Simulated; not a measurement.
# Charge state +1 of Mn_B in B (R-3m)

Wanted: the geometry of Mn_B at charge +1 in B (R-3m), and the states that it brings. We take a cell of 96 host atoms with 1 B taken out and 1 Mn put in.

Program: an electronic-structure code. Level of theory: plane-wave PAW DFT, PBEsol; relaxation and single points of a defect supercell at fixed charge in a uniform background. Results are calculated unless marked as measured.

### 1. Set-up

The cell holds 96 atoms: 95 B and 1 Mn. Its edges and angles: a = 10.057 Å, b = 10.057 Å, c = 10.057 Å, α = 58.0°, β = 58.0°, γ = 58.0°. It derives from B (space group R-3m). Nearest the centre at fractional (0.505, 0.505, 0.327): Mn74 at 0.00 Å, B6 at 1.67 Å, B39 at 1.74 Å, B61 at 1.74 Å, B80 at 1.79 Å, B35 at 1.79 Å, B58 at 1.79 Å, B67 at 2.86 Å. The cell carries charge +1.

Known beforehand: the electronic dielectric constant, (10.40, 10.40, 7.74), and the static one, (10.57, 10.57, 7.78), computed on the host (DFPT, PBEsol).

The cell's shortest repeat is 9.8 Å.

The run is spin-polarised, with the moment locked to 1 μB.

### 2. Relaxing the atoms, PBEsol

Each atom starts 0.05 Å or so off its site in a random direction: a symmetric start keeps its symmetry, and would miss off-centre moves and Jahn–Teller distortions. Forces are taken at the zone centre alone. The cell holds 1 electron fewer than the neutral one, with a uniform background that keeps it neutral on the whole. The electron count is odd, so at least one spin is unpaired; this run locks the moment at 1 μB.

qp1_M1.relax/input.yaml reads:

```yaml
crystal:
  lattice:
    - [2.43825083, 1.40772477, 4.16655833]
    - [-2.43825083, 1.40772477, 4.16655833]
    - [0.0, -2.81544954, 4.16655833]
  atoms:
    - { symbol: B, position: [0.01061443, 0.65382878, 0.01061443] }
    - { symbol: B, position: [0.01061443, 0.01061443, 0.65382878] }
    - { symbol: B, position: [0.65382878, 0.01061443, 0.01061443] }
    - { symbol: B, position: [0.34617122, 0.98938557, 0.98938557] }
    - { symbol: B, position: [0.98938557, 0.34617122, 0.98938557] }
    - { symbol: B, position: [0.98938557, 0.98938557, 0.34617122] }
    - { symbol: B, position: [0.22158663, 0.62980954, 0.22158663] }
    - { symbol: B, position: [0.22158663, 0.22158663, 0.62980954] }
    - { symbol: B, position: [0.62980954, 0.22158663, 0.22158663] }
    - { symbol: B, position: [0.37019046, 0.77841337, 0.77841337] }
    - { symbol: B, position: [0.77841337, 0.37019046, 0.77841337] }
    - { symbol: B, position: [0.77841337, 0.77841337, 0.37019046] }
  supercell: [2, 2, 2]
  defects: [{ substitution: { at: 73, symbol: Mn } }]
total_charge: 1
basis:
  ecutwfc: 420
  xc_grid: 2
hamiltonian:
  xc: pbesol
kpoints:
  mp_grid: { grid: [1, 1, 1] }
magnetization:
  spin_polarized: true
  initial_magnetization: 1
  spin_locking: { lock_magnetization: hard }
scf:
  occupations: { method: fixed }
  max_iter: 60
output:
  forces: true
  charged_corrections: { epsilon: [10.4, 10.4, 7.74], static_epsilon: [10.57, 10.57, 7.78] }
relax:
  f_tol: 0.02
  max_steps: 80
  random_displacement: { amplitude: 0.05, seed: 575 }
checkpoint:
  write: "../qp1_M1.relax.run"
  compress: false
  write_wavefunctions: true
  write_every: 100000
```

Launch:

```sh
$ dft run input.yaml --threads 4 --pin off --max-ram 6594MiB --backend cpu --events-out ev --progress --plain --runs-dir out
```

Numbers of over 12 decimals in the logs are rounded to 6 here.

Log:

```text
[... repeated set-up lines and file paths are left out, and long positions are rounded to six places ...]
Engine: dft, aarch64-unknown-linux-gnu
Pseudopotentials: kind: paw
Pseudopotential: B, paw, valence charge 3, recommended cutoff 420 eV (normal), B.paw
Pseudopotential: Mn, paw, valence charge 15, recommended cutoff 420 eV (normal), Mn.paw
Functional definition: PBEsol
  exchange = pbesol_x
  correlation = pbesol_c
Crystal: 96 atoms, lattice volume = 686.459 Å³
Basis set: ecut = 420 eV, 13449 PW (Γ), exchange–correlation on 144×144×144 points (8 copies of the dense FFT grid, shifted against one another)
Bands: 246, of which v1, the nominal top of the filled ones, is band 150 counted from 1 (149 counted from 0)
Symmetry: 1 space group operations
k-points: 1
Non-local potential: B, projectors of the file, l = 0: 2, l = 1: 2, l = 2: 1
Non-local potential: Mn, projectors of the file, l = 0: 3, l = 1: 2, l = 2: 3, l = 3: 1
PAW form: soft (Blöchl's): semilocal exchange-correlation on the pseudo side does not see the compensation charge
PAW frozen core: B, regenerated for the run's functional, and the local potential with it (the file was generated under x = pbe(κ = 0.804, μ = 0.219515), c = pbe(β = 0.066725))
PAW frozen core: Mn, regenerated for the run's functional, and the local potential with it (the file was generated under x = pbe(κ = 0.804, μ = 0.219515), c = pbe(β = 0.066725))
PAW one-centre angular grid: B, 110 points (default); XC on 64 Gauss nodes
PAW one-centre angular grid: Mn, 590 points (default); XC on 64 Gauss nodes
Initial density: superposition of atomic densities (chi_scale 0.1, normalization cell, long waves kept (reshape's long-wave potential 0.19 eV rms))
Starting moments: Σ|m| = 1 μB on 96 of 96 sites
Initial wavefunctions: pseudopotential atomic-orbital guess
Functional: x = pbesol(κ = 0.804, μ = 0.123457), c = pbesol(β = 0.046)
SCF iter   1: F=—  HF=-18420.471933 eV  |F-HF|=—  |Δ(HF+E_count)|=         —  Δρ=7.18e-2 (↑7.18e-2 ↓6.81e-2)  dr2=2.48e2  dr2_m=6.00e-2  M=1.000 μB ∫|m|=1.001 μB  β_m=0.30  ethr=3.10e-3  ⟨swp⟩=5.0  Hψ=2001  notcnv=0  defer=188
preconditioner: auto → Resta (q_TF=auto, 2.375 Å⁻¹)  ε∞=4.6  [insulator: Δε(μ)=0.164 eV  Ē_g=12.798 eV  n_scr=168 (ndim 8)  ℏωp=24.2 eV  f_vac=0.000  ε∞_Penn≈4.6]
spin=Collinear: Resta preconditioning applied to the charge; magnetization (m = ρ↑ − ρ↓) channel mixes plain (no charge-response kernel on spin).
SCF iter   2: F=—  HF=-18396.813171 eV  |F-HF|=—  |Δ(HF+E_count)|=    2.37e1  Δρ=6.44e-2 (↑6.06e-2 ↓6.44e-2)  dr2=1.23e2  dr2_m=9.19e-2  M=1.000 μB ∫|m|=1.012 μB  β_m=0.28  ethr=3.10e-3  ⟨swp⟩=3.5  Hψ=856  notcnv=0  defer=186
SCF iter   3: F=—  HF=-18383.121187 eV  |F-HF|=—  |Δ(HF+E_count)|=    1.37e1  Δρ=3.07e-2 (↑3.07e-2 ↓3.05e-2)  dr2=4.03e1  dr2_m=1.46e-2  M=1.000 μB ∫|m|=1.013 μB  β_m=0.37  ethr=3.10e-3  ⟨swp⟩=3.0  Hψ=825  notcnv=0  defer=183
SCF iter   4: F=—  HF=-18372.323225 eV  |F-HF|=—  |Δ(HF+E_count)|=    1.08e1  Δρ=1.23e-2 (↑1.23e-2 ↓1.19e-2)  dr2=7.27e0  dr2_m=3.77e-3  M=1.000 μB ∫|m|=1.079 μB  β_m=0.40  ethr=3.10e-3  ⟨swp⟩=2.0  Hψ=728  notcnv=0  defer=181
SCF iter   5: F=—  HF=-18370.319797 eV  |F-HF|=—  |Δ(HF+E_count)|=    2.00e0  Δρ=4.35e-3 (↑4.14e-3 ↓4.35e-3)  dr2=5.61e-1  dr2_m=1.33e-2  M=1.000 μB ∫|m|=1.135 μB  β_m=0.66  ethr=2.43e-3  ⟨swp⟩=3.0  Hψ=535  notcnv=0  defer=186
SCF iter   6: F=—  HF=-18370.230816 eV  |F-HF|=—  |Δ(HF+E_count)|=   8.90e-2  Δρ=2.53e-3 (↑1.92e-3 ↓2.53e-3)  dr2=1.61e-1  dr2_m=1.02e-3  M=1.000 μB ∫|m|=1.141 μB  β_m=0.67  ethr=1.88e-4  ⟨swp⟩=2.5  Hψ=819  notcnv=0  defer=186
SCF iter   7: F=—  HF=-18370.225557 eV  |F-HF|=—  |Δ(HF+E_count)|=   5.26e-3  Δρ=1.06e-3 (↑8.85e-4 ↓1.06e-3)  dr2=2.89e-2  dr2_m=3.10e-4  M=1.000 μB ∫|m|=1.147 μB  β_m=0.81  ethr=5.38e-5  ⟨swp⟩=3.0  Hψ=623  notcnv=0  defer=189
SCF iter   8: F=—  HF=-18370.225854 eV  |F-HF|=—  |Δ(HF+E_count)|=   2.96e-4  Δρ=2.38e-4 (↑2.33e-4 ↓2.38e-4)  dr2=2.15e-3  dr2_m=2.53e-5  M=1.000 μB ∫|m|=1.148 μB  β_m=0.84  ethr=9.65e-6  ⟨swp⟩=3.0  Hψ=385  notcnv=0  defer=189
SCF iter   9: F=—  HF=-18370.226390 eV  |F-HF|=—  |Δ(HF+E_count)|=   5.36e-4  Δρ=1.23e-4 (↑1.18e-4 ↓1.23e-4)  dr2=4.69e-4  dr2_m=4.74e-6  M=1.000 μB ∫|m|=1.150 μB  β_m=0.88  ethr=7.19e-7  ⟨swp⟩=2.5  Hψ=683  notcnv=0  defer=189
SCF iter  10: F=—  HF=-18370.226402 eV  |F-HF|=—  |Δ(HF+E_count)|=   1.19e-5  Δρ=2.52e-5 (↑2.52e-5 ↓1.98e-5)  dr2=2.83e-5  dr2_m=4.76e-7  M=1.000 μB ∫|m|=1.152 μB  β_m=0.86  ethr=1.57e-7  ⟨swp⟩=2.0  Hψ=617  notcnv=0  defer=189
SCF iter  11: F=—  HF=-18370.226401 eV  |F-HF|=—  |Δ(HF+E_count)|=   1.04e-6  Δρ=9.30e-6 (↑6.59e-6 ↓9.30e-6)  dr2=3.64e-6  dr2_m=1.19e-7  M=1.000 μB ∫|m|=1.152 μB  β_m=0.85  ethr=3.34e-9  ⟨swp⟩=4.0  Hψ=1100  notcnv=0
SCF iter  12: F=-18370.226401 eV  HF=-18370.226401 eV  |F-HF|=2.51e-7  |Δ(HF+E_count)|=   6.85e-8  Δρ=3.74e-6 (↑2.61e-6 ↓3.74e-6)  dr2=3.52e-7  dr2_m=9.94e-9  M=1.000 μB ∫|m|=1.153 μB  ethr=1.22e-9  ⟨swp⟩=3.0  Hψ=1097  notcnv=0
SCF 1 converged in 12 iterations: F = -18370.226401 eV  dr2 = 3.52e-7
  greatest PAW one-centre occupation: 1.004 electrons in one spin orbital (limit 2), on the Mn atom at site 73 (counted from 0), in its partial waves of l = 1
relax step   1: F+E_penalty+E_count = -18370.22640050 eV  Δ(F+E_penalty+E_count) = +0.000e0 eV  max|allowed force component| = 8.645e0 eV/Å  Δτ_max = 0.0000 Å  (12 SCF iters, dr2 threshold 1.00e-5 eV, accepted)
[... the SCF cycles and remarks between the steps are left out from here to the last step ...]
relax step   2: F+E_penalty+E_count = -18374.32292580 eV  Δ(F+E_penalty+E_count) = -4.097e0 eV  max|allowed force component| = 5.562e0 eV/Å  Δτ_max = 0.1337 Å  (9 SCF iters, dr2 threshold 1.00e-4 eV, accepted)
relax step   3: F+E_penalty+E_count = -18376.17237257 eV  Δ(F+E_penalty+E_count) = -1.849e0 eV  max|allowed force component| = 1.411e0 eV/Å  Δτ_max = 0.2000 Å  (9 SCF iters, dr2 threshold 1.00e-4 eV, accepted)
relax step   4: F+E_penalty+E_count = -18376.23469291 eV  Δ(F+E_penalty+E_count) = -6.232e-2 eV  max|allowed force component| = 2.954e0 eV/Å  Δτ_max = 0.2000 Å  (9 SCF iters, dr2 threshold 1.00e-4 eV, accepted)
relax step   5: F+E_penalty+E_count = -18376.41843629 eV  Δ(F+E_penalty+E_count) = -1.837e-1 eV  max|allowed force component| = 1.525e0 eV/Å  Δτ_max = 0.2000 Å  (10 SCF iters, dr2 threshold 1.00e-4 eV, accepted)
relax step   6: F+E_penalty+E_count = -18376.51681618 eV  Δ(F+E_penalty+E_count) = -9.838e-2 eV  max|allowed force component| = 1.811e-1 eV/Å  Δτ_max = 0.0708 Å  (8 SCF iters, dr2 threshold 1.00e-4 eV, accepted)
relax step   7: F+E_penalty+E_count = -18376.51672523 eV  Δ(F+E_penalty+E_count) = +9.095e-5 eV  max|allowed force component| = 7.970e-2 eV/Å  Δτ_max = 0.0285 Å  (8 SCF iters, dr2 threshold 2.05e-6 eV, rejected (line search))
relax step   8: F+E_penalty+E_count = -18376.51681793 eV  Δ(F+E_penalty+E_count) = -1.754e-6 eV  max|allowed force component| = 1.819e-1 eV/Å  Δτ_max = 0.0000 Å  (9 SCF iters, accepted)
relax step   9: F+E_penalty+E_count = -18376.51672053 eV  Δ(F+E_penalty+E_count) = +9.740e-5 eV  max|allowed force component| = 7.965e-2 eV/Å  Δτ_max = 0.0285 Å  (8 SCF iters, dr2 threshold 2.07e-6 eV, rejected (line search))
relax step  10: F+E_penalty+E_count = -18376.52186782 eV  Δ(F+E_penalty+E_count) = -5.050e-3 eV  max|allowed force component| = 2.713e-2 eV/Å  Δτ_max = 0.0125 Å  (9 SCF iters, accepted)
SCF iter   1: F=—  HF=-18376.521740 eV  |F-HF|=—  |Δ(HF+E_count)|=         —  Δρ=9.61e-5 (↑8.96e-5 ↓9.61e-5)  dr2=2.07e-4  dr2_m=1.34e-5  M=1.000 μB ∫|m|=1.494 μB  β_m=0.30  ethr=5.80e-7  ⟨swp⟩=4.0  Hψ=913  notcnv=0  defer=189
SCF iter   2: F=—  HF=-18376.521700 eV  |F-HF|=—  |Δ(HF+E_count)|=   3.96e-5  Δρ=7.11e-5 (↑6.68e-5 ↓7.11e-5)  dr2=9.77e-5  dr2_m=6.93e-6  M=1.000 μB ∫|m|=1.494 μB  β_m=0.49  ethr=6.92e-8  ⟨swp⟩=1.0  Hψ=508  notcnv=0  defer=175
SCF iter   3: F=—  HF=-18376.522059 eV  |F-HF|=—  |Δ(HF+E_count)|=   3.58e-4  Δρ=1.32e-4 (↑1.13e-4 ↓1.32e-4)  dr2=5.31e-4  dr2_m=2.66e-6  M=1.000 μB ∫|m|=1.494 μB  β_m=0.36  ethr=3.27e-8  ⟨swp⟩=3.0  Hψ=621  notcnv=0  defer=176  recentre
SCF iter   4: F=—  HF=-18376.522030 eV  |F-HF|=—  |Δ(HF+E_count)|=   2.91e-5  Δρ=1.27e-5 (↑1.16e-5 ↓1.27e-5)  dr2=3.13e-6  dr2_m=2.48e-7  M=1.000 μB ∫|m|=1.493 μB  β_m=0.51  ethr=3.27e-8  ⟨swp⟩=2.0  Hψ=615  notcnv=0  defer=175
SCF iter   5: F=—  HF=-18376.522029 eV  |F-HF|=—  |Δ(HF+E_count)|=   4.18e-7  Δρ=3.90e-6 (↑2.47e-6 ↓3.90e-6)  dr2=2.60e-7  dr2_m=1.53e-8  M=1.000 μB ∫|m|=1.493 μB  β_m=0.59  ethr=1.05e-9  ⟨swp⟩=2.5  Hψ=616  notcnv=0  defer=175
iter 6 did not close the SCF: its close was put off for a magnetic moment that had not settled (scf_convergence_deferred on its scf_iter line)
SCF iter   6: F=-18376.522029 eV  HF=-18376.522029 eV  |F-HF|=1.13e-9  |Δ(HF+E_count)|=   1.01e-8  Δρ=1.10e-6 (↑1.10e-6 ↓7.62e-7)  dr2=9.77e-9  dr2_m=3.38e-9  M=1.000 μB ∫|m|=1.493 μB  β_m=0.73  ethr=3.34e-11  ⟨swp⟩=3.5  Hψ=1099  notcnv=0
SCF iter   7: F=-18376.522029 eV  HF=-18376.522029 eV  |F-HF|=1.88e-9  |Δ(HF+E_count)|=   2.98e-9  Δρ=6.57e-7 (↑2.42e-7 ↓6.57e-7)  dr2=2.97e-9  dr2_m=1.06e-9  M=1.000 μB ∫|m|=1.493 μB  ethr=3.27e-12  ⟨swp⟩=1.5  Hψ=1116  notcnv=0
SCF 11 converged in 7 iterations: F = -18376.522029 eV  dr2 = 2.97e-9
relax step  11: F+E_penalty+E_count = -18376.52202913 eV  Δ(F+E_penalty+E_count) = -1.613e-4 eV  max|allowed force component| = 1.245e-2 eV/Å  Δτ_max = 0.0017 Å  (7 SCF iters, accepted)
NSCF: frozen V_eff on 1 k-points
the band table was solved once a step of the walk had ended and its energy, with any forces and stress, was formed, with the checks that follow a solve (2500 applications of the Hamiltonian). They found nothing against the state; [...]
SCF converged after 7 iterations
Stability checked in part: among states of this total moment the steps that led to this state did not find it unstable. No probe was made; neither looks for a lower state of another moment (fixed_total_moment; see scf.lower_state_search)
Magnetization: 1.0000 μB (150.0000 up, 149.0000 down)
Absolute magnetization: 1.5008 μB (∫|ρ↑−ρ↓|, with the PAW one-centre terms)
Spin contamination: 0.0424 ħ² per cell (⟨S²⟩ above its minimum at these occupations)
Per-site moments (μB) at R_I (Å): [(0.00216317, 0.691385), (-0.0016657, 0.693523), (0.00215547, 0.691404), [... 93 left out ...]
Free energy (F): -18376.522029 eV
Harris-Foulkes:  -18376.522029 eV  (|F-HF|=1.88e-9)
Internal energy: -18376.522029 eV  (E = F + TS)
E sigma→0 (E₀):  -18376.522029 eV
Fermi energy:    9.533831 (↑ 9.533831, ↓ 9.368888) eV
--- Per-component energies (eV) ---
  E_band       = 502.675894
  E_kinetic    = 5061.226404
  E_local      = -6037.038554  (includes V_loc(G=0)·N_el)
  E_nonlocal   = 1318.311768
  E_hartree    = 2258.705557
  E_xc         = -3179.801262
  E_vxc        = -3800.830960  (∫ρ·V_xc dr)
  E_paw        = -8441.958722  (= ΣΔE_a)
  E_vpaw       = -556.400787  (= ΣTr[D̂ρ^β])
  E_aug_tail   = -0.000288  (compensation charges beyond the density's cutoff)
  E_ewald      = -9357.534122
  E_core_change = 1.567189  (= ΣΔE_core)
  E_smearing   = -0.000000  (= −TS)
  E_closure    = 0.000000  (closes the sum)
  E_deformation_potential = 19.293790  (in the stress; not in F)
  Σ components = -18376.522029   (vs F -18376.522029, Δ=0.00e0)
--- Forces (eV/Å), atoms counted from 1 ---
  atom   1  B     -0.00128967     0.00201757     0.00002549
  atom   2  B     -0.00058864    -0.00218446     0.00244942
  [... 2 atoms left out ...]
  atom   5  B      0.00041343     0.00307689    -0.00184856
  atom   6  B      0.00480049     0.00120102    -0.00159859
  [... 28 atoms left out ...]
  atom  35  B      0.00280586     0.00122817     0.00192439
  [... 3 atoms left out ...]
  atom  39  B      0.00400316     0.00092973     0.00203908
  [... 5 atoms left out ...]
  atom  45  B      0.00181804    -0.00133013    -0.00044972
  [... 12 atoms left out ...]
  atom  58  B     -0.00403947     0.00291365     0.00074599
  [... 2 atoms left out ...]
  atom  61  B     -0.00459583     0.00136211     0.00425188
  [... 5 atoms left out ...]
  atom  67  B     -0.00113974     0.00070525    -0.00077452
  [... 6 atoms left out ...]
  atom  74  Mn    -0.00461204    -0.01245426     0.00080320
  [... 5 atoms left out ...]
  atom  80  B      0.00044491    -0.00028444    -0.00341782
  [... 16 atoms left out ...]
  max |Σ_I F_I| component: 1.81e-5 eV/Å
--- Charged-cell corrections in eV (Makov–Payne, q = +1.000 e, ε = [10.570, 10.570, 7.780]) ---
  F (periodic)     = -18376.522029  (uncorrected; the corrections below are reported, never added to it)
  E_corr1          = +0.245319  (monopole, q²α_M/2ε̄L, of the cell on which ε is isotropic)
  F Makov-Payne    = -18376.276710  (F + E_corr1; no measured alignment; for a localised charge, not one spread in a band: unchecked)
  no potential alignment in this run, which stands beside a crystal: run the host's input off dft write-host-input, and read the two finished runs by dft place-levels (neither reads a slab, a wire or a sheet, whose cell leaves a vacuum)
--- Band table (eV) ---
  k-point 0 ↑: bands = ["-69.2377", "-38.4794", "-38.1339", "-38.0121", [... 238 left out ...] "18.9296", "18.9798", "19.0163", "19.0411"]
  k-point 0 ↓: bands = ["-68.3591", "-37.8530", "-37.1324", "-37.0573", [... 238 left out ...] "18.9346", "18.9898", "19.0258", "19.0478"]
--- Relaxed structure (11 steps of the walk, 9 accepted, 0 SCFs on fresh bases) ---
  F+E_penalty+E_count = -18376.52202913 eV   max|allowed force component| = 1.245e-2 eV/Å
  atoms:
    - { symbol: B, position: [0.002656, 0.326288, 0.009224] }
    - { symbol: B, position: [0.005600, 0.005463, 0.328254] }
    [... 2 atoms left out ...]
    - { symbol: B, position: [0.494810, 0.177650, 0.489391] }
    - { symbol: B, position: [0.486203, 0.486398, 0.147422] }
    [... 28 atoms left out ...]
    - { symbol: B, position: [0.385370, 0.691077, 0.396382] }
    [... 3 atoms left out ...]
    - { symbol: B, position: [0.327721, 0.507782, 0.510943] }
    [... 5 atoms left out ...]
    - { symbol: B, position: [0.312212, 0.611495, 0.618045] }
    [... 12 atoms left out ...]
    - { symbol: B, position: [0.691242, 0.385176, 0.396427] }
    [... 2 atoms left out ...]
    - { symbol: B, position: [0.507861, 0.327601, 0.510985] }
    [... 5 atoms left out ...]
    - { symbol: B, position: [0.611562, 0.312089, 0.618103] }
    [... 6 atoms left out ...]
    - { symbol: Mn, position: [0.515629, 0.515407, 0.293889] }
    [... 5 atoms left out ...]
    - { symbol: B, position: [0.617511, 0.617395, 0.318636] }
    [... 16 atoms left out ...]
```

The job ended after 1.8 min (4 threads of Arm Neoverse V2, shared host; peak memory 1.4 GiB; 6.8 min of CPU time).

(Continued in part 2 of 2.)

[Logs are printed without paths, hosts, clocks, repeated set-up lines and the standing remarks that a program may print on its own settings, such as how far it seeks lower states.]

[Hosts, paths, dates, database ids (printed as entryN), source tags and the programs' standing remarks are cut or masked in the printed files.]

[A defect's name tells the site on which it was built; relaxed atoms can leave that site.]

[For some hosts the program warned that the k-mesh of the response run may be too coarse for force constants and the static dielectric constant; such warnings are not shown here.]
